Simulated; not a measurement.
## ScOF (P2_1/c): V_O, q = +1

How does the lattice of ScOF (P2_1/c) respond to V_O at charge +1, and which states lie at the filling edge? The model is a cell of 24 host atoms with 1 O taken out.

Program: an electronic-structure code. Level of theory: plane-wave PAW DFT, LDA; relaxation and single points of a defect supercell at fixed charge in a uniform background. Results are calculated unless marked as measured.

### 1. The structure

The cell holds 23 atoms: 8 Sc, 7 O and 8 F. Its edges and angles: a = 7.229 Å, b = 6.580 Å, c = 7.183 Å, α = 63.2°, β = 66.1°, γ = 62.5°. It derives from ScOF (space group P2_1/c). Nearest the centre at fractional (0.393, 0.595, 0.860): Sc5 at 2.04 Å, Sc3 at 2.06 Å, Sc7 at 2.06 Å, Sc2 at 2.10 Å, F22 at 2.52 Å, O10 at 2.54 Å, O12 at 2.58 Å, O11 at 2.58 Å. The cell carries charge +1.

Screening for the image-charge correction: ε∞ = principal values (3.34, 3.98, 4.07), ε0 = principal values (8.42, 12.91, 13.84), computed on the host (DFPT, PBEsol, on the LDA cell), and a cell off the functional's own equilibrium shifts the ionic part.

The cell's shortest repeat is 6.6 Å.

Spin is on, and the cell's moment is fixed at 1 μB.

### 2. Relaxing the atoms, LDA

Each atom starts 0.05 Å or so off its site in a random direction. Forces are taken at one point at (¼, ¼, ¼). The cell holds 1 electron fewer than the neutral one, with a uniform background that keeps it neutral on the whole. The electron count is odd, so at least one spin is unpaired; this run locks the moment at 1 μB.

File qp1_M1.relax/input.yaml:

```yaml
crystal:
  lattice:
    - [-0.89416533, 5.06642423, 5.07834328]
    - [4.19723903, 0.0, 5.0670198]
    - [5.09140436, 5.06642423, -0.01132348]
  atoms:
    - { symbol: Sc, position: [0.03325598, 0.25494326, 0.43756937] }
    - { symbol: Sc, position: [0.53325598, 0.75494326, 0.93756937] }
    - { symbol: Sc, position: [0.43756937, 0.77423139, 0.53325598] }
    - { symbol: Sc, position: [0.93756937, 0.27423139, 0.03325598] }
    - { symbol: Sc, position: [0.46674402, 0.24505674, 0.06243063] }
    - { symbol: Sc, position: [0.96674402, 0.74505674, 0.56243063] }
    - { symbol: Sc, position: [0.06243063, 0.72576861, 0.96674402] }
    - { symbol: Sc, position: [0.56243063, 0.22576861, 0.46674402] }
    - { symbol: O, position: [0.10650854, 0.90539729, 0.63976347] }
    - { symbol: O, position: [0.60650854, 0.40539729, 0.13976347] }
    - { symbol: O, position: [0.13976347, 0.34833069, 0.10650854] }
    - { symbol: O, position: [0.63976347, 0.84833069, 0.60650854] }
    - { symbol: O, position: [0.39349146, 0.59460271, 0.86023653] }
    - { symbol: O, position: [0.89349146, 0.09460271, 0.36023653] }
    - { symbol: O, position: [0.36023653, 0.15166931, 0.39349146] }
    - { symbol: O, position: [0.86023653, 0.65166931, 0.89349146] }
    - { symbol: F, position: [0.02013192, 0.63726424, 0.30559629] }
    - { symbol: F, position: [0.52013192, 0.13726424, 0.80559629] }
    - { symbol: F, position: [0.30559629, 0.53700755, 0.52013192] }
    - { symbol: F, position: [0.80559629, 0.03700755, 0.02013192] }
    - { symbol: F, position: [0.47986808, 0.86273576, 0.19440371] }
    - { symbol: F, position: [0.97986808, 0.36273576, 0.69440371] }
    - { symbol: F, position: [0.19440371, 0.96299245, 0.97986808] }
    - { symbol: F, position: [0.69440371, 0.46299245, 0.47986808] }
  supercell: [1, 1, 1]
  defects: [{ vacancy: 12 }]
total_charge: 1
basis:
  ecutwfc: 420
  xc_grid: 2
hamiltonian:
  xc: lda
  pseudopotentials: { kind: paw, paw: { folder: soft_1 }, xc_functional: pbe }
kpoints:
  mp_grid: { grid: [1, 1, 1], shift: [0.25, 0.25, 0.25] }
magnetization:
  spin_polarized: true
  initial_magnetization: 1
  spin_locking: { lock_magnetization: hard }
scf:
  occupations: { method: fixed }
  max_iter: 60
output:
  forces: true
  charged_corrections:
    epsilon: [[3.35, 0.0, -0.09], [0.0, 4.07, 0.0], [-0.09, 0.0, 3.97]]
    static_epsilon: [[8.55, 0.0, -0.76], [0.0, 13.84, 0.0], [-0.76, 0.0, 12.78]]
relax:
  f_tol: 0.02
  max_steps: 80
  random_displacement: { amplitude: 0.05, seed: 2870 }
checkpoint:
  write: "../qp1_M1.relax.run"
  compress: false
  write_wavefunctions: true
  write_every: 100000
```

Command:

```console
dft run input.yaml --threads 4 --pin off --max-ram 15073MiB --backend cpu --events-out ev --progress --plain --runs-dir out
```

Numbers of over 12 decimals in the logs are rounded to 6 here.

What it wrote:

```text
[... repeated set-up lines and file paths are left out, and long positions are rounded to six places ...]
Engine: dft, x86_64-unknown-linux-gnu
Pseudopotentials: kind: paw
Pseudopotential: Sc, paw, valence charge 11, recommended cutoff 420 eV (normal), soft_1/Sc.paw
Pseudopotential: O, paw, valence charge 6, recommended cutoff 420 eV (normal), soft_1/O.paw
Pseudopotential: F, paw, valence charge 7, recommended cutoff 420 eV (normal), soft_1/F.paw
Functional definition: SPW92
  exchange = slater_x
  correlation = pw_c
Crystal: 23 atoms, lattice volume = 261.891 Å³
Basis set: ecut = 420 eV, 5067 PW (Γ), exchange–correlation on 100×90×100 points (8 copies of the dense FFT grid, shifted against one another)
Bands: 116, of which v1, the nominal top of the filled ones, is band 93 counted from 1 (92 counted from 0)
Symmetry: 1 space group operations
k-points: 1
Non-local potential: Sc, projectors of the file, l = 0: 3, l = 1: 2, l = 2: 3, l = 3: 1
Non-local potential: O, projectors of the file, l = 0: 2, l = 1: 2, l = 2: 1
Non-local potential: F, projectors of the file, l = 0: 2, l = 1: 2, l = 2: 1
PAW form: soft (Blöchl's): semilocal exchange-correlation on the pseudo side does not see the compensation charge
PAW frozen core: Sc, regenerated for the run's functional, and the local potential with it (the file was generated under x = pbe(κ = 0.804, μ = 0.219515), c = pbe(β = 0.066725))
PAW frozen core: O, regenerated for the run's functional, and the local potential with it (the file was generated under x = pbe(κ = 0.804, μ = 0.219515), c = pbe(β = 0.066725))
PAW frozen core: F, regenerated for the run's functional, and the local potential with it (the file was generated under x = pbe(κ = 0.804, μ = 0.219515), c = pbe(β = 0.066725))
PAW one-centre angular grid: Sc, 590 points (default); XC on 64 Gauss nodes
PAW one-centre angular grid: O, 110 points (default); XC on 64 Gauss nodes
PAW one-centre angular grid: F, 110 points (default); XC on 64 Gauss nodes
Initial density: superposition of atomic densities (chi_scale 0.1, normalization cell, long waves kept (reshape's long-wave potential 0.15 eV rms))
Starting moments: Σ|m| = 1 μB on 23 of 23 sites
Initial wavefunctions: pseudopotential atomic-orbital guess
Functional: x = slater, c = lda
SCF iter   1: F=—  HF=-27052.566736 eV  |F-HF|=—  |Δ(HF+E_count)|=         —  Δρ=1.78e-1 (↑1.78e-1 ↓1.78e-1)  dr2=4.55e2  dr2_m=4.40e-2  M=1.000 μB ∫|m|=1.017 μB  β_m=0.30  ethr=3.10e-3  ⟨swp⟩=5.0  Hψ=687  notcnv=0  defer=38
preconditioner: auto → Resta (q_TF=auto, 2.575 Å⁻¹)  ε∞=7.8  [insulator: Δε(μ)=0.119 eV  Ē_g=9.678 eV  n_scr=70 (ndim 8)  ℏωp=25.2 eV  f_vac=0.000  ε∞_Penn≈7.8]
spin=Collinear: Resta preconditioning applied to the charge; magnetization (m = ρ↑ − ρ↓) channel mixes plain (no charge-response kernel on spin).
SCF iter   2: F=—  HF=-27012.244091 eV  |F-HF|=—  |Δ(HF+E_count)|=    4.03e1  Δρ=5.16e-2 (↑4.75e-2 ↓5.16e-2)  dr2=2.39e1  dr2_m=9.57e-2  M=1.000 μB ∫|m|=1.031 μB  β_m=0.29  ethr=3.10e-3  ⟨swp⟩=4.0  Hψ=556  notcnv=0  defer=41
SCF iter   3: F=—  HF=-27009.045494 eV  |F-HF|=—  |Δ(HF+E_count)|=    3.20e0  Δρ=2.86e-2 (↑2.59e-2 ↓2.86e-2)  dr2=1.10e1  dr2_m=5.25e-2  M=1.000 μB ∫|m|=1.025 μB  β_m=0.56  ethr=3.10e-3  ⟨swp⟩=2.0  Hψ=381  notcnv=0  defer=35
SCF iter   4: F=—  HF=-27006.605483 eV  |F-HF|=—  |Δ(HF+E_count)|=    2.44e0  Δρ=1.11e-2 (↑1.11e-2 ↓1.07e-2)  dr2=3.08e0  dr2_m=1.44e-3  M=1.000 μB ∫|m|=1.017 μB  β_m=0.64  ethr=3.10e-3  ⟨swp⟩=2.5  Hψ=380  notcnv=0  defer=41
SCF iter   5: F=—  HF=-27005.741948 eV  |F-HF|=—  |Δ(HF+E_count)|=   8.64e-1  Δρ=7.98e-3 (↑7.61e-3 ↓7.98e-3)  dr2=8.98e-1  dr2_m=1.51e-3  M=1.000 μB ∫|m|=1.024 μB  β_m=0.74  ethr=1.67e-3  ⟨swp⟩=3.5  Hψ=344  notcnv=0  defer=42
SCF iter   6: F=—  HF=-27005.555540 eV  |F-HF|=—  |Δ(HF+E_count)|=   1.86e-1  Δρ=4.28e-3 (↑4.00e-3 ↓4.28e-3)  dr2=2.58e-1  dr2_m=6.43e-4  M=1.000 μB ∫|m|=1.021 μB  β_m=0.83  ethr=4.85e-4  ⟨swp⟩=3.0  Hψ=314  notcnv=0  defer=43
SCF iter   7: F=—  HF=-27005.492716 eV  |F-HF|=—  |Δ(HF+E_count)|=   6.28e-2  Δρ=1.94e-3 (↑1.80e-3 ↓1.94e-3)  dr2=4.86e-2  dr2_m=8.77e-5  M=1.000 μB ∫|m|=1.018 μB  β_m=0.78  ethr=1.39e-4  ⟨swp⟩=2.0  Hψ=334  notcnv=0  defer=43
SCF iter   8: F=—  HF=-27005.481861 eV  |F-HF|=—  |Δ(HF+E_count)|=   1.09e-2  Δρ=8.44e-4 (↑8.11e-4 ↓8.44e-4)  dr2=1.17e-2  dr2_m=1.00e-5  M=1.000 μB ∫|m|=1.018 μB  β_m=0.75  ethr=2.63e-5  ⟨swp⟩=3.0  Hψ=328  notcnv=0  defer=43
SCF iter   9: F=—  HF=-27005.478673 eV  |F-HF|=—  |Δ(HF+E_count)|=   3.19e-3  Δρ=2.90e-4 (↑2.90e-4 ↓2.88e-4)  dr2=1.51e-3  dr2_m=5.83e-7  M=1.000 μB ∫|m|=1.017 μB  β_m=0.79  ethr=6.34e-6  ⟨swp⟩=3.0  Hψ=310  notcnv=0  defer=43
SCF iter  10: F=—  HF=-27005.478214 eV  |F-HF|=—  |Δ(HF+E_count)|=   4.59e-4  Δρ=8.89e-5 (↑8.89e-5 ↓8.68e-5)  dr2=6.99e-5  dr2_m=2.35e-7  M=1.000 μB ∫|m|=1.017 μB  β_m=0.80  ethr=8.17e-7  ⟨swp⟩=2.0  Hψ=323  notcnv=0  defer=43
SCF iter  11: F=—  HF=-27005.478215 eV  |F-HF|=—  |Δ(HF+E_count)|=   5.96e-7  Δρ=4.96e-5 (↑4.96e-5 ↓4.94e-5)  dr2=2.46e-5  dr2_m=5.54e-8  M=1.000 μB ∫|m|=1.017 μB  β_m=0.76  ethr=3.78e-8  ⟨swp⟩=2.0  Hψ=328  notcnv=0  defer=43
SCF iter  12: F=-27005.478212 eV  HF=-27005.478213 eV  |F-HF|=1.32e-6  |Δ(HF+E_count)|=   1.90e-6  Δρ=1.43e-5 (↑1.43e-5 ↓1.42e-5)  dr2=2.53e-6  dr2_m=6.16e-9  M=1.000 μB ∫|m|=1.017 μB  ethr=5.41e-9  ⟨swp⟩=4.0  Hψ=560  notcnv=0
SCF 1 converged in 12 iterations: F = -27005.478212 eV  dr2 = 2.53e-6
  greatest PAW one-centre occupation: 0.999 electrons in one spin orbital (limit 2), on the Sc atom at site 7 (counted from 0), in its partial waves of l = 0
relax step   1: F+E_penalty+E_count = -27005.47821185 eV  Δ(F+E_penalty+E_count) = +0.000e0 eV  max|allowed force component| = 2.082e0 eV/Å  Δτ_max = 0.0000 Å  (12 SCF iters, dr2 threshold 1.00e-5 eV, accepted)
[... the SCF cycles and remarks between the steps are left out from here to the last step ...]
relax step   2: F+E_penalty+E_count = -27006.17010812 eV  Δ(F+E_penalty+E_count) = -6.919e-1 eV  max|allowed force component| = 6.406e-1 eV/Å  Δτ_max = 0.1179 Å  (7 SCF iters, dr2 threshold 1.00e-4 eV, accepted)
relax step   3: F+E_penalty+E_count = -27006.25723251 eV  Δ(F+E_penalty+E_count) = -8.712e-2 eV  max|allowed force component| = 5.177e-1 eV/Å  Δτ_max = 0.0296 Å  (6 SCF iters, dr2 threshold 2.56e-5 eV, accepted)
relax step   4: F+E_penalty+E_count = -27006.31886990 eV  Δ(F+E_penalty+E_count) = -6.164e-2 eV  max|allowed force component| = 3.742e-2 eV/Å  Δτ_max = 0.0598 Å  (5 SCF iters, dr2 threshold 2.54e-5 eV, accepted)
SCF iter   1: F=—  HF=-27006.324874 eV  |F-HF|=—  |Δ(HF+E_count)|=         —  Δρ=1.53e-3 (↑1.53e-3 ↓1.28e-3)  dr2=8.31e-3  dr2_m=5.94e-5  M=1.000 μB ∫|m|=1.016 μB  β_m=0.30  ethr=8.24e-5  ⟨swp⟩=5.0  Hψ=445  notcnv=0  defer=43
SCF iter   2: F=—  HF=-27006.323007 eV  |F-HF|=—  |Δ(HF+E_count)|=   1.87e-3  Δρ=1.02e-3 (↑1.02e-3 ↓8.56e-4)  dr2=3.69e-3  dr2_m=3.07e-5  M=1.000 μB ∫|m|=1.016 μB  β_m=0.59  ethr=4.49e-6  ⟨swp⟩=1.0  Hψ=248  notcnv=0  defer=43
SCF iter   3: F=—  HF=-27006.321663 eV  |F-HF|=—  |Δ(HF+E_count)|=   1.34e-3  Δρ=1.28e-4 (↑1.27e-4 ↓1.28e-4)  dr2=5.35e-5  dr2_m=5.17e-7  M=1.000 μB ∫|m|=1.016 μB  β_m=0.61  ethr=2.00e-6  ⟨swp⟩=2.0  Hψ=306  notcnv=0  defer=43
SCF iter   4: F=—  HF=-27006.321618 eV  |F-HF|=—  |Δ(HF+E_count)|=   4.52e-5  Δρ=5.35e-5 (↑5.08e-5 ↓5.35e-5)  dr2=8.50e-6  dr2_m=7.17e-8  M=1.000 μB ∫|m|=1.016 μB  β_m=0.67  ethr=2.89e-8  ⟨swp⟩=2.0  Hψ=315  notcnv=0  defer=40
SCF iter   5: F=—  HF=-27006.321619 eV  |F-HF|=—  |Δ(HF+E_count)|=   5.10e-7  Δρ=1.58e-5 (↑1.49e-5 ↓1.58e-5)  dr2=1.10e-6  dr2_m=3.65e-9  M=1.000 μB ∫|m|=1.016 μB  β_m=0.68  ethr=4.59e-9  ⟨swp⟩=2.0  Hψ=281  notcnv=0  defer=40
SCF iter   6: F=—  HF=-27006.321619 eV  |F-HF|=—  |Δ(HF+E_count)|=   6.33e-8  Δρ=4.93e-6 (↑4.88e-6 ↓4.93e-6)  dr2=1.87e-7  dr2_m=1.57e-10  M=1.000 μB ∫|m|=1.016 μB  β_m=0.65  ethr=5.93e-10  ⟨swp⟩=2.0  Hψ=315  notcnv=0  defer=40
SCF iter   7: F=-27006.321619 eV  HF=-27006.321619 eV  |F-HF|=1.30e-9  |Δ(HF+E_count)|=   2.48e-8  Δρ=1.24e-6 (↑1.21e-6 ↓1.24e-6)  dr2=1.58e-8  dr2_m=4.19e-11  M=1.000 μB ∫|m|=1.016 μB  ethr=5.41e-11  ⟨swp⟩=4.0  Hψ=557  notcnv=0
SCF 5 converged in 7 iterations: F = -27006.321619 eV  dr2 = 1.58e-8
relax step   5: F+E_penalty+E_count = -27006.32161867 eV  Δ(F+E_penalty+E_count) = -2.749e-3 eV  max|allowed force component| = 1.471e-2 eV/Å  Δτ_max = 0.0347 Å  (7 SCF iters, accepted)
NSCF: frozen V_eff on 1 k-points
the band table was solved once a step of the walk had ended and its energy, with any forces and stress, was formed, with the checks that follow a solve (1156 applications of the Hamiltonian). They found nothing against the state; [...]
SCF converged after 7 iterations
Stability checked in part: among states of this total moment the steps that led to this state did not find it unstable. No probe was made; neither looks for a lower state of another moment (fixed_total_moment; see scf.lower_state_search)
Magnetization: 1.0000 μB (93.0000 up, 92.0000 down)
Absolute magnetization: 1.0169 μB (∫|ρ↑−ρ↓|, with the PAW one-centre terms)
Spin contamination: 0.0009 ħ² per cell (⟨S²⟩ above its minimum at these occupations)
Per-site moments (μB) at R_I (Å): [(0.00271544, 0.851892), (0.066774, 0.830029), (0.054672, 0.830259), [... 20 left out ...]
Free energy (F): -27006.321619 eV
Harris-Foulkes:  -27006.321619 eV  (|F-HF|=1.30e-9)
Internal energy: -27006.321619 eV  (E = F + TS)
E sigma→0 (E₀):  -27006.321619 eV
Fermi energy:    10.067205 (↑ 10.067205, ↓ 6.927936) eV
--- Per-component energies (eV) ---
  E_band       = -1445.925909
  E_kinetic    = 4412.343930
  E_local      = -12960.973080  (includes V_loc(G=0)·N_el)
  E_nonlocal   = 2230.914298
  E_hartree    = 4700.659088
  E_xc         = -1783.394351
  E_vxc        = -2265.877790  (∫ρ·V_xc dr)
  E_paw        = -10140.190896  (= ΣΔE_a)
  E_vpaw       = -2263.665154  (= ΣTr[D̂ρ^β])
  E_aug_tail   = 0.011485  (compensation charges beyond the density's cutoff)
  E_ewald      = -13469.715941
  E_core_change = 4.023849  (= ΣΔE_core)
  E_smearing   = -0.000000  (= −TS)
  E_closure    = -0.000000  (closes the sum)
  E_deformation_potential = 17.954955  (in the stress; not in F)
  Σ components = -27006.321619   (vs F -27006.321619, Δ=0.00e0)
--- Forces (eV/Å), atoms counted from 1 ---
  atom   1  Sc    -0.01352805    -0.00300885     0.00404371
  atom   2  Sc     0.00344737     0.00965799    -0.01366755
  atom   3  Sc     0.00102480    -0.01057827     0.01438850
  atom   4  Sc     0.00745842     0.01199922     0.00143115
  atom   5  Sc     0.00816555     0.00213730    -0.00974572
  atom   6  Sc    -0.00268188    -0.00947395     0.01470823
  atom   7  Sc    -0.00721108    -0.00007225    -0.00183377
  atom   8  Sc    -0.00835608    -0.00662684    -0.00509885
  atom   9  O      0.00446730    -0.00199866     0.00235586
  atom  10  O     -0.00221770    -0.00084150     0.00731184
  atom  11  O     -0.00152420     0.00144046     0.00438974
  atom  12  O     -0.00006000    -0.00397364    -0.00336803
  atom  13  O     -0.00111063     0.00197695    -0.00692939
  atom  14  O      0.00286213     0.00309880    -0.00058535
  atom  15  O     -0.00509761     0.00056798     0.00337280
  atom  16  F      0.00412693     0.01073943    -0.00152771
  atom  17  F      0.00002224    -0.00352954    -0.00045708
  atom  18  F     -0.00904345    -0.00064139     0.00185023
  atom  19  F      0.00072418     0.01247944    -0.00430835
  atom  20  F      0.00277544    -0.01385739    -0.00684780
  atom  21  F      0.00382004    -0.00222135    -0.00289322
  atom  22  F      0.00120182    -0.00003612    -0.00085218
  atom  23  F      0.01074121     0.00270485     0.00430350
  max |Σ_I F_I| component: 5.73e-5 eV/Å
--- Charged-cell corrections in eV (Makov–Payne, q = +1.000 e, ε = [[8.550, 0.000, -0.760], [0.000, 13.840, 0.000], [-0.760, 0.000, 12.780]]) ---
  F (periodic)     = -27006.321619  (uncorrected; the corrections below are reported, never added to it)
  E_corr1          = +0.282807  (monopole, q²α_M/2ε̄L, of the cell on which ε is isotropic)
  F Makov-Payne    = -27006.038812  (F + E_corr1; no measured alignment; for a localised charge, not one spread in a band: unchecked)
  no potential alignment in this run, which stands beside a crystal: run the host's input off dft write-host-input, and read the two finished runs by dft place-levels (neither reads a slab, a wire or a sheet, whose cell leaves a vacuum)
--- Band table (eV) ---
  k-point 0 ↑: bands = ["-39.3997", "-39.3596", "-39.3314", "-39.2731", [... 108 left out ...] "13.5025", "13.5556", "13.6874", "13.7421"]
  k-point 0 ↓: bands = ["-39.3930", "-39.3537", "-39.3263", "-39.2697", [... 108 left out ...] "13.5359", "13.6312", "13.7606", "13.8364"]
--- Relaxed structure (5 steps of the walk, 5 accepted, 0 SCFs on fresh bases) ---
  F+E_penalty+E_count = -27006.32161867 eV   max|allowed force component| = 1.471e-2 eV/Å
  atoms:
    - { symbol: Sc, position: [0.032500, 0.253992, 0.439544] }
    - { symbol: Sc, position: [0.537544, 0.763530, 0.937950] }
    - { symbol: Sc, position: [0.440245, 0.779609, 0.517944] }
    - { symbol: Sc, position: [0.938331, 0.274713, 0.029972] }
    - { symbol: Sc, position: [0.467716, 0.235679, 0.067124] }
    - { symbol: Sc, position: [0.968010, 0.742235, 0.562821] }
    - { symbol: Sc, position: [0.048554, 0.730619, 0.974044] }
    - { symbol: Sc, position: [0.560700, 0.226338, 0.465467] }
    - { symbol: O, position: [0.115750, 0.895081, 0.644196] }
    - { symbol: O, position: [0.597451, 0.413455, 0.123816] }
    - { symbol: O, position: [0.146356, 0.354732, 0.096629] }
    - { symbol: O, position: [0.631322, 0.839156, 0.613839] }
    - { symbol: O, position: [0.892212, 0.094866, 0.360347] }
    - { symbol: O, position: [0.360493, 0.151524, 0.391665] }
    - { symbol: O, position: [0.859086, 0.652905, 0.894111] }
    - { symbol: F, position: [0.027236, 0.632546, 0.307509] }
    - { symbol: F, position: [0.534540, 0.142321, 0.799024] }
    - { symbol: F, position: [0.305605, 0.528956, 0.528775] }
    - { symbol: F, position: [0.801402, 0.028801, 0.037033] }
    - { symbol: F, position: [0.468343, 0.868770, 0.193133] }
    - { symbol: F, position: [0.969891, 0.361313, 0.697527] }
    - { symbol: F, position: [0.201888, 0.957876, 0.962911] }
    - { symbol: F, position: [0.696223, 0.472966, 0.463102] }
```

It took 10 s on 4 threads of Intel Xeon Platinum 8175M at 2.50GHz (Skylake/Cascade Lake), shared host; peak memory 0.7 GiB; 38 s of CPU time.

The steps of the relaxation:

| step | energy less that of the first step (eV) | largest force component (eV/Å) |
| --- | --- | --- |
| 1 | 0.0000 | 2.0823 |
| 2 | -0.6919 | 0.6406 |
| 3 | -0.7790 | 0.5177 |
| 4 | -0.8407 | 0.0374 |
| 5 | -0.8434 | 0.0147 |

The atoms that moved most (Å, from the sites as typed, ahead of the random displacement, the mean shift of all atoms taken out):

```csv
atom,dx,dy,dz,length
O10,-0.032,-0.119,-0.003,0.123
F22,-0.107,-0.040,0.014,0.115
F19,0.063,0.072,-0.061,0.114
F17,-0.018,0.048,0.101,0.113
F23,-0.038,-0.068,0.062,0.099
Sc7,0.077,-0.025,-0.044,0.093
O12,0.014,0.002,-0.088,0.089
Sc3,-0.050,-0.056,0.043,0.087
```

The relaxed structure:

```xyz
23
Lattice="-0.8942 5.0664 5.0783 4.1972 0.0000 5.0670 5.0914 5.0664 -0.0113" Properties=species:S:1:pos:R:3 pbc="T T T"
Sc    3.2749    2.3916    1.4471
Sc    7.4996    7.4755    6.5880
Sc    5.5156    4.8546    6.1801
Sc    0.4666    4.9058    6.1568
Sc    0.9127    2.7097    3.5687
Sc    5.1153    7.7558    8.6704
Sc    7.9824    5.1809    3.9376
Sc    2.8185    5.1990    3.9890
O     6.9332    3.8502    5.1159
O     1.8315    3.6542    5.1276
O     1.8500    1.2311    2.5396
O     6.0829    6.3085    7.4511
O     1.4351    6.3460    5.0076
O     2.3078    3.8107    2.5940
O     6.5245    8.8824    7.6609
F     4.1962    1.6960    3.3400
F     4.1875    6.7564    3.4267
F     4.6391    4.2273    4.2262
F    -0.4071    4.2479    4.2153
F     4.2110    3.3513    6.7783
F     4.2007    8.4478    6.7483
F     8.7425    5.9014    5.8679
F     3.7205    5.8736    5.9269
```

The largest force component ends at 0.0147 eV/Å, within the tolerance of 0.02 eV/Å. The energy fell by 0.84 eV, counted from the randomly displaced start.

The atoms nearest to the centre after the run:

| atom | distance (Å) |
| --- | --- |
| Sc5 | 2.094 |
| Sc7 | 2.152 |
| Sc3 | 2.156 |
| Sc2 | 2.175 |
| O10 | 2.405 |
| F22 | 2.424 |
| O12 | 2.489 |
| O11 | 2.509 |
| O9 | 2.538 |

[end of part 1 of 2]

[Logs are printed without paths, hosts, clocks, repeated set-up lines and the standing remarks that a program may print on its own settings, such as how far it seeks lower states.]

[Hosts, paths, dates, database ids (printed as entryN), source tags and the programs' standing remarks are cut or masked in the printed files.]

[A defect's name tells the site on which it was built; relaxed atoms can leave that site.]

[For some hosts the program warned that the k-mesh of the response run may be too coarse for force constants and the static dielectric constant; such warnings are not shown here.]
